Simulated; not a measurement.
## How Be2C absorbs and reflects light

Wanted: where Be2C starts to absorb, how strongly, and its refractive index. The cell comes from an older database entry, whose edges can differ from later determinations, mostly by under a per cent.

Main program and level: unnamed code; DFT, PBE, plane-wave PAW, default files, scalar-relativistic, independent-particle optical response without local fields.

This is a report of a sequence of runs, with most program output left out.

The database entry behind the starting cell differs from later determinations by our own check (0.1 to 0.3 % short, probably kX units), so it need not match the best structure at ambient conditions.

### Step 1. The starting structure

Symmetry: Fm-3m, No. 225, cubic system. Conventional cell: a = 4.330 Å, b = 4.330 Å, c = 4.330 Å, α = 90.00°, β = 90.00°, γ = 90.00°. Nearest to C lie 8 Be at 1.87 Å. Nearest to Be lie 4 C at 1.87 Å. Farther neighbours are not listed.

### Step 2. Ground state and bands

First the ground state: is it a metal or has it a gap?

This step: DFT, PBE, plane-wave PAW, default files, scalar-relativistic, ground state.

input.yaml

```yaml
crystal:
  lattice:
    - [0.0, 2.165, 2.165]
    - [2.165, 0.0, 2.165]
    - [2.165, 2.165, 0.0]
  atoms:
    - { symbol: C, position: [0.0, 0.0, 0.0] }
    - { symbol: Be, position: [0.75, 0.75, 0.75] }
    - { symbol: Be, position: [0.25, 0.25, 0.25] }
kpoints:
  mp_grid: { grid: [9, 9, 9] }
  band_path:
    path:
      - [[0.0, 0.0, 0.0], [0.5, 0.0, 0.5], [0.5, 0.25, 0.75], [0.375, 0.375, 0.75], [0.0, 0.0, 0.0], [0.5, 0.5, 0.5], [0.625, 0.25, 0.625], [0.5, 0.25, 0.75], [0.5, 0.5, 0.5], [0.375, 0.375, 0.75]]
      - [[0.625, 0.25, 0.625], [0.5, 0.0, 0.5]]
    npoints: 6
scf:
  occupations: { method: fermi_dirac, width: 0.05 }
  n_extra_bands: 7
hamiltonian:
  xc: pbe
  pseudopotentials: { kind: paw }
output:
  forces: true
  stress: true
  populations: true
  write_bands: true
  write_density: true
  write_potential: true
  elf: true
  volumetric_format: npy
```

The run is started by

```
$ dft run input.yaml --threads 4 --pin off --max-ram 8192MiB --backend cpu --events-out ev --progress --plain --runs-dir out
```

Wall time 0.23 s (4 threads of AMD EPYC 9R45, shared host); peak memory 0.33 GiB; 0.55 s of CPU time.

Numbers from this step:

- free energy: -437.1721 eV
- Fermi energy: 10.22 eV
- gap by band count: 1.314 eV
- electrons: 8
- symmetry operations: 48
- pressure: -0.2218 GPa
- volume: 20.30 Å³
- gap on the path: 1.170 eV
- least direct gap on the path: 4.135 eV

There is a gap, 1.17 eV on the path, so no carriers' term is needed. The cell is left with a pressure of -0.2 GPa, as it stands unrelaxed at this level.

The electronic bands at the labelled points (eV, zero at the Fermi level; v1 is the highest filled band, c1 the lowest empty one):

```csv
point,v4,v3,v2,v1,c1,c2,c3,c4
Γ,-15.67,-0.64,-0.64,-0.64,3.50,3.50,3.50,6.10
halfway,-14.38,-3.79,-3.75,-3.75,3.49,4.26,7.83,7.83
X,-12.06,-7.41,-5.36,-5.36,0.53,5.09,12.61,12.61
halfway,-11.91,-7.17,-6.20,-5.76,2.31,6.15,10.54,12.49
W,-11.73,-6.89,-6.54,-6.54,5.08,7.49,8.88,8.88
halfway,-11.83,-7.30,-6.83,-5.38,3.74,7.82,8.87,10.54
K,-11.90,-7.48,-6.92,-4.62,2.67,7.65,10.91,10.94
halfway,-14.22,-5.69,-4.24,-1.73,5.25,5.62,7.08,7.58
Γ,-15.67,-0.64,-0.64,-0.64,3.50,3.50,3.50,6.10
halfway,-14.69,-5.46,-1.80,-1.80,4.85,4.85,5.53,7.98
L,-12.81,-9.36,-2.47,-2.47,4.38,4.38,6.36,9.18
halfway,-12.46,-8.84,-4.50,-3.47,3.86,6.64,8.06,9.95
U,-11.90,-7.48,-6.92,-4.62,2.67,7.65,10.91,10.94
halfway,-11.83,-7.30,-6.83,-5.38,3.74,7.82,8.87,10.54
W,-11.73,-6.89,-6.54,-6.54,5.08,7.49,8.88,8.88
halfway,-12.35,-8.67,-4.75,-4.02,4.52,5.95,9.13,9.99
L,-12.81,-9.36,-2.47,-2.47,4.38,4.38,6.36,9.18
halfway,-12.46,-8.84,-4.50,-3.47,3.86,6.64,8.06,9.95
K,-11.90,-7.48,-6.92,-4.62,2.67,7.65,10.91,10.94
jump to U,-11.90,-7.48,-6.92,-4.62,2.67,7.65,10.91,10.94
halfway,-11.98,-7.29,-6.19,-5.17,1.38,5.68,12.09,12.12
X,-12.06,-7.41,-5.36,-5.36,0.53,5.09,12.61,12.61
```

Electrostatic potential energy in the ac plane of a cell with a along [110], b along [-110] and c along [001] of the cube at fractional y = 0.000, with atoms of C and Be within 0.2 Å of it. With pseudopotentials it is smooth inside the atoms' cores, unlike the true potential.

Values in eV, 7 rows by 16 columns, each cell a mean:
```
-32 -11   3  -3  -6   2  -1 -26 -32 -11   3  -3  -6   2  -1 -26
  8   7  -5 -31 -38 -16   4   8   8   7  -5 -31 -38 -16   4   8
 11   9   3 -10 -14  -2   8  11  11   9   3 -10 -14  -2   8  11
 11  11   9   6   5   7  10  11  11  11   9   6   5   7  10  11
 11   9   0 -20 -25  -8   6  10  11   9   0 -20 -25  -8   6  10
  3   5  -3 -27 -33 -13   4   4   3   5  -3 -27 -33 -13   4   4
-42 -19   4   3   2   5  -5 -37 -42 -19   4   3   2   5  -5 -37
```

Valence density in the ac plane of a cell with a along [110], b along [-110] and c along [001] of the cube at fractional y = 0.000, with atoms of C and Be within 0.2 Å of it. It is the smooth field of the valence electrons, not physical close to the nuclei.

Ten even steps from '0' (0.1 e/Å³) to '9' (1.8 e/Å³), each cell a mean:
```
97311137985211259
54210124553211235
22100012221100112
00000000000000000
00001000000011000
00001000000011000
00001000000011000
00000000000000000
11100011111000011
33210123332100123
85311136874211247
98411148996211269
```

### Step 3. Spectrum

The spectrum is a sum over vertical transitions between filled and empty bands at the fixed density, so many empty bands are needed.

This step: DFT, PBE, plane-wave PAW, default files, scalar-relativistic, independent-particle optical response without local fields.

input.yaml, the sections that differ from step 2:

```yaml
kpoints:
  mp_grid: { grid: [9, 9, 9] }
scf:
  occupations: { method: fixed }
output:
  optics:
    e_range: [0, 22]
    de: 0.05
    sigma: 0.15
    nscf_kmesh: { grid: [12, 12, 12] }
    bands: { spectra_wanted_up_to: 22 }
# crystal, hamiltonian: as in step 2
```

The job ended after 1.7 s (4 threads; peak memory 0.51 GiB; 6 s of CPU time).

This step gave:

- electronic dielectric constant ε∞, mean over x, y and z (by symmetry where fewer were run): 7.246
- absorption onset, first axis (α over 10⁴ cm⁻¹, or the direct gap if that lies higher): 4.135 eV
- main peak of Im epsilon, first axis: 7.374 eV
- least direct gap on the mesh: 4.135 eV
- bands summed: 19
- spectra valid up to: 35.38 eV
- program's estimate of the k-sum error in Im epsilon: 0.08 %
- electrons in the f-sum: 7.318

The Im ε, any direction has structure finer than the step of the table below, so its rows give means over 1 eV, whole bins alone (the curve runs from 0 to 22 eV). Peaks (eV: height): 7.3: 34.2.

Im ε, any direction against photon energy; means over each step:

```csv
photon energy (eV),"Im ε, any direction"
3,0
4,0.528
5,2.82
6,5.89
7,22.9
8,16.5
9,8.72
10,5.84
11,4.36
12,2.86
13,2.03
14,1.42
15,1.10
16,0.798
17,0.631
18,0.491
19,0.376
20,0.306
21,0.270
```

Re ε, any direction against photon energy:

photon energy (eV), Re ε, any direction and a bar from the least value:
```
        0        7.2 #################
        1        7.4 #################
        2        7.7 #################
        3        8.6 ##################
        4       10.7 #####################
        5       12.0 #######################
        6       16.1 ###########################
        7       18.3 ##############################
        8       -6.9 
        9       -5.3 ##
       10       -4.2 ###
       11       -3.9 ####
       12       -3.4 ####
       13       -2.7 #####
       14       -2.1 ######
       15       -1.7 ######
       16       -1.3 #######
       17       -1.0 #######
       18       -0.7 #######
       19       -0.5 ########
       20       -0.3 ########
       21       -0.1 ########
       22        0.1 ########
```

Values under 1 per cm are given as 1. Table of absorption coefficient, any direction by photon energy:

photon energy (eV), log10 absorption coefficient, any direction (1/cm) and a bar:
```
     0.00        0.0 
     1.00        0.0 
     2.00        0.0 
     3.00        0.0 
     4.00        3.7 #################
     5.00        5.3 #########################
     6.00        5.6 ##########################
     7.00        6.2 #############################
     8.00        6.4 ##############################
     9.00        6.4 ##############################
    10.00        6.4 ##############################
    11.00        6.4 ##############################
    12.00        6.4 ##############################
    13.00        6.4 ##############################
    14.00        6.3 ##############################
    15.00        6.3 #############################
    16.00        6.3 #############################
    17.00        6.3 #############################
    18.00        6.2 #############################
    19.00        6.2 #############################
    20.00        6.1 ############################
    21.00        6.0 ############################
    22.00        5.9 ###########################
```

Table of loss function −Im 1/ε at q → 0, any direction by energy loss; read off at these points:

```csv
energy loss (eV),"loss function −Im 1/ε at q → 0, any direction"
3.0,0
4.0,6.4e-4
5.0,0.0186
6.0,0.0192
7.0,0.0266
8.0,0.0552
9.0,0.0834
10.0,0.113
11.0,0.127
12.0,0.147
13.0,0.177
14.0,0.218
15.0,0.279
16.0,0.336
17.0,0.463
18.0,0.646
19.0,0.871
20.0,1.73
21.0,3.26
21.4,3.72
22.0,3.32
```

Table of reflectivity at normal incidence, any direction by photon energy; read off at these points:

```csv
photon energy (eV),"reflectivity at normal incidence, any direction (%)"
0.0,21.0
1.0,21.3
2.0,22.2
3.0,24.1
4.0,28.3
5.0,31.4
6.0,37.8
7.0,51.5
7.6,63.7
8.0,60.0
9.0,56.4
10.0,54.2
11.0,55.5
12.0,57.7
13.0,58.0
13.4,59.2
14.0,58.6
15.0,57.2
16.0,58.7
17.0,56.1
18.0,54.9
19.0,55.6
20.0,47.0
21.0,36.2
22.0,19.9
```

From ε follow the optical constants at some laser and lamp lines:

```csv
wavelength (nm),n,k,R (%),1/α
1550,2.71,0.000,21.2,over 1 mm
1064,2.72,0.000,21.4,over 1 mm
532,2.82,0.000,22.7,over 1 mm
450,2.88,0.000,23.5,over 1 mm
405,2.94,0.000,24.2,over 1 mm
365,3.02,0.000,25.2,over 1 mm
193,4.39,1.034,41.7,15 nm
```

Rows near the edge hang on the gap, which this functional as a rule makes too small, and phonon-assisted absorption is left out.

A film 1 µm thick would pass 63 % of daylight and look colourless, dimmed by reflection in transmission (x = 0.315, y = 0.331).

The f-sum over the summed bands holds 7.3 of the cell's 8 electrons outside the frozen cores. Up to 22 eV the strength has a mean oscillator energy of 8.4 eV, close to the main peak.

### Step 4. Static response with local fields

A static field by perturbation theory: the induced potential is included, and the Born charges come with it.

This step: DFT, PBE, plane-wave PAW, default files, scalar-relativistic, static field response by perturbation theory with local fields.

input.yaml, the sections that differ from step 3:

```yaml
dielectric: {}
# crystal, kpoints, scf, hamiltonian: as in step 3
# output: removed
```

Elapsed: 2.8 s, on 4 threads; peak memory 0.45 GiB; 9.3 s of CPU time.

Numbers from this step:

| Property | Result |
| --- | --- |
| electronic dielectric constant ε∞, mean over x, y and z (by symmetry where fewer were run) | 6.981 |

ε∞ with local fields:

```
6.98 0.00 0.00
0.00 6.98 0.00
0.00 0.00 6.98
```

Diagonal elements. Born, by row:

```csv
atom,Z*xx (e),Z*yy (e),Z*zz (e)
C1,-3.082,-3.082,-3.082
Be2,1.541,1.541,1.541
Be3,1.541,1.541,1.541
```

Mean Born charges are C -3.08 and Be +1.54, against formal valences of -4 and +2. They fall short of the ionic values, as in covalent bonds.

### Step 5. Results

```
gap on the path                                                                                                                : 1.17 eV
least direct gap on the path                                                                                                   : 4.14 eV
electronic dielectric constant ε∞, mean over x, y and z (by symmetry where fewer were run) (independent particles)             : 7.25
absorption onset, first axis (α over 10⁴ cm⁻¹, or the direct gap if that lies higher)                                          : 4.14 eV
main peak of Im epsilon, first axis                                                                                            : 7.37 eV
electronic dielectric constant ε∞, mean over x, y and z (by symmetry where fewer were run) (static response with local fields) : 6.98
```

**Reading.** At this level (PBE, independent particles) Be2C has ε∞ = 7.25 (6.98 with local fields) and n = 2.71 at 1550 nm; absorption sets in near 4.1 eV, and Im ε peaks at 7.4 eV. The gap is indirect (1.17 eV), so absorption without phonons can begin only at the direct gap of 4.14 eV. Lines 0.15 eV wide carry a tail of absorption under the direct gap, past the threshold already at 4.05 eV. Absorption passes 10⁴ cm⁻¹ from the direct gap on, 4.14 eV, in the ultraviolet, so the visible is passed, but for phonon-assisted absorption over the indirect gap, which is left out. The f-sum over the summed bands holds 7.3 of the cell's 8 electrons outside the frozen cores. Up to 22 eV the strength has a mean oscillator energy of 8.4 eV, close to the main peak. A film 1 µm thick would pass 63 % of daylight and look colourless, dimmed by reflection in transmission (x = 0.315, y = 0.331). With local fields and the functional's kernel the static response is 6.98 against 7.25 for independent particles (-4 %). In the base spectrum excitons and phonon-assisted transitions are missing, and so are local fields; PBE gaps are as a rule too small, which pulls the onset down and ε∞ up. In the base run ε includes the program's bounded estimate of what the bands above those summed add.

[Logs are printed without paths, hosts, clocks, repeated set-up lines and the standing remarks that a program may print on its own settings, such as how far it seeks lower states.]

[Hosts, paths, dates, database ids (printed as entryN), source tags and the programs' standing remarks are cut or masked in the printed files.]
